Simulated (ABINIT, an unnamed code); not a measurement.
NaHF2 (R-3m), treated twice.

```xyz
4
Lattice="1.7370 1.0029 4.5833 -1.7370 1.0029 4.5833 0.0000 -2.0057 4.5833" Properties=species:S:1:pos:R:3 pbc="T T T"
Na    0.0000    0.0000    0.0000
H     0.0000    0.0000    6.8750
F     0.0000    0.0000    5.7420
F     0.0000    0.0000    8.0080
```

The cell and positions come from the Crystallography Open Database and are kept as given unless a step says otherwise.

The first (ABINIT, G0W0 on PBEsol, norm-conserving files, 4×4×4 mesh, 43 bands, screening to 114.3 eV, Godby-Needs plasmon pole) moved the gap on the mesh from 6.93 eV to 11.47 eV.

What gap does the second give (ABINIT, G0W0 on PBEsol, norm-conserving files, 4×4×4 mesh, 43 bands, screening to 114.3 eV, Engel-Farid plasmon pole)?

11.46 eV, that is −0.01 eV from the first. These two treatments agree here; that need not hold for other pole counts or grids.

In the G0W0 run levels were corrected at 2 k points alone, so a gap called «on the mesh» is the least over those, and an edge elsewhere would be missed.

Wall times in the study that this comes from, which may hold more runs than are used here (ABINIT, PBEsol, NaHF2, 4 atoms, cutoff 38 Ha), all on 4 MPI ranks of Intel Xeon 6975P-C (Granite Rapids), shared host:

| run | k-mesh | bands | screening cutoff | frequencies | runs | wall time |
| --- | --- | --- | --- | --- | --- | --- |
| SCF | 8×8×8 | – | – | – | 1 | 60 s |
| states at fixed density | 4×4×4 | 97 | – | – | 1 | 34 s |
| screening | 4×4×4 | 43 | 4.2 Ha | plasmon pole | 1 | 37 s |
| G0W0 self-energy | 4×4×4 | 43 | 4.2 Ha | plasmon pole | 2 | 4.2 to 4.5 s each |

Each time is that of one step. Some steps read the files of earlier runs, which need not all be listed here.

[Paths, hosts, dates, memory and timing lines, banners, echoed tables and standing remarks are left out of the program output.]

[Logs are printed without paths, hosts, clocks, repeated set-up lines and the standing remarks that a program may print on its own settings, such as how far it seeks lower states.]

[Runs of the session that timed out or met a known fault of the program may be left out.]

[Hosts, paths, dates, database ids (printed as entryN), source tags and the programs' standing remarks are cut or masked in the printed files.]

[G0W0 gaps are taken among the corrected bands and points alone; a level outside them can change the order at an edge.]

[Where the unnamed code stands beside ABINIT at settings called matched, ABINIT's density can come from a denser mesh and the files from another edition; pairs whose starting gaps differed by over 0.03 eV were left out, so agreement reads better than it is.]
